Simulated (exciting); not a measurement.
Consider RbCdF3, space group Pm-3m.

```cif
data_structure
_symmetry_space_group_name_H-M 'P 1'
_symmetry_Int_Tables_number 1
_cell_length_a 4.4250
_cell_length_b 4.4250
_cell_length_c 4.4250
_cell_angle_alpha 90.000
_cell_angle_beta 90.000
_cell_angle_gamma 90.000
_cell_volume 86.64
loop_
_atom_site_label
_atom_site_type_symbol
_atom_site_fract_x
_atom_site_fract_y
_atom_site_fract_z
_atom_site_occupancy
Cd1 Cd 0.50000 0.50000 0.50000 1
Rb2 Rb 0.00000 0.00000 0.00000 1
F3 F 0.50000 0.50000 0.00000 1
F4 F 0.50000 0.00000 0.50000 1
F5 F 0.00000 0.50000 0.50000 1
```

Absorber: atom 3, with 2 Cd at 2.21 Å (linear, site symmetry 4/mmm). Method: exciting, all-electron LAPW+lo, LDA, exchange and screened direct term (singlet BSE), 4×4×4 shifted k points, 35 conduction bands, |G+q| up to 3 bohr⁻¹, full RPA screening with nempty = 63, Lorentzian half width 0.45 eV.

Question: What does the F K spectrum look like, and is there a bound core exciton?

Bound core exciton? Yes on this mesh: the first bright state (over 5 % of the brightest) lies at -0.53 eV from the Kohn–Sham onset and at -0.89 eV from the lowest bare transition of its own mesh; weaker or dark states reach down to -1.06 eV. Maxima (height): 0.0 eV (0.61), 2.8 eV (1.00), 7.7 eV (0.25), 13.6 eV (0.34) and 21.3 eV (0.23).

Energy from the Kohn–Sham onset, core level to the lowest empty state found on the meshes used; Im ε in relative units:

```tsv
E (eV)	Im ε
-4.0	0.02
-3.5	0.03
-3.0	0.03
-2.5	0.04
-2.0	0.07
-1.5	0.11
-1.0	0.24
-0.5	0.52
0.0	0.61
0.5	0.47
1.0	0.33
1.5	0.34
2.0	0.42
2.5	0.78
3.0	0.90
3.5	0.67
4.0	0.58
4.5	0.48
5.0	0.47
5.5	0.37
6.0	0.28
6.5	0.23
7.0	0.19
7.5	0.23
8.0	0.23
8.5	0.18
9.0	0.16
9.5	0.16
10.0	0.15
10.5	0.12
11.0	0.13
11.5	0.11
12.0	0.11
12.5	0.12
13.0	0.20
13.5	0.34
14.0	0.27
14.5	0.20
15.0	0.17
15.5	0.16
16.0	0.13
16.5	0.11
17.0	0.11
17.5	0.12
18.0	0.13
18.5	0.14
19.0	0.14
19.5	0.14
20.0	0.16
20.5	0.19
21.0	0.22
21.5	0.22
22.0	0.18
22.5	0.16
23.0	0.16
23.5	0.18
```

Binding energies aren't converged on 64 k points, and fine structure above the first lines is partly noise of the mesh. Exchange and the short-range direct term aren't converged in the kernel cutoff. The zero comes from the unshifted 3×3×3 ground-state mesh; it is exact only where the band minimum lies on that mesh. The Kohn–Sham onset, 651 eV, is no photon energy: the scale needs a rigid shift. Bands and screening come from semilocal DFT, whose small gap overscreens. Vibrations and energy-dependent lifetimes are left out. The structure is a Materials Project entry, computed there, and may be a hypothetical form.

Measured cost of this study's runs, whether or not they are used above (exciting, LDA, LAPW, RbCdF3, 5 atoms), all on 4 MPI ranks of Arm Neoverse V1, shared host:

| run | k-mesh | empty bands | runs | wall time |
| --- | --- | --- | --- | --- |
| SCF | 3×3×3 | – | 2 | 33 to 36 s each |
| core-level BSE | 4×4×4 | 35 | 1 | 25 min |

Each time is that of one step. Some steps read the files of earlier runs, which need not all be listed here.

[Banner, clock and machine lines of the logs are left out without a mark of their own.]

[Logs are printed without paths, hosts, clocks, repeated set-up lines and the standing remarks that a program may print on its own settings, such as how far it seeks lower states.]

[Hosts, paths, dates, database ids (printed as entryN), source tags and the programs' standing remarks are cut or masked in the printed files.]
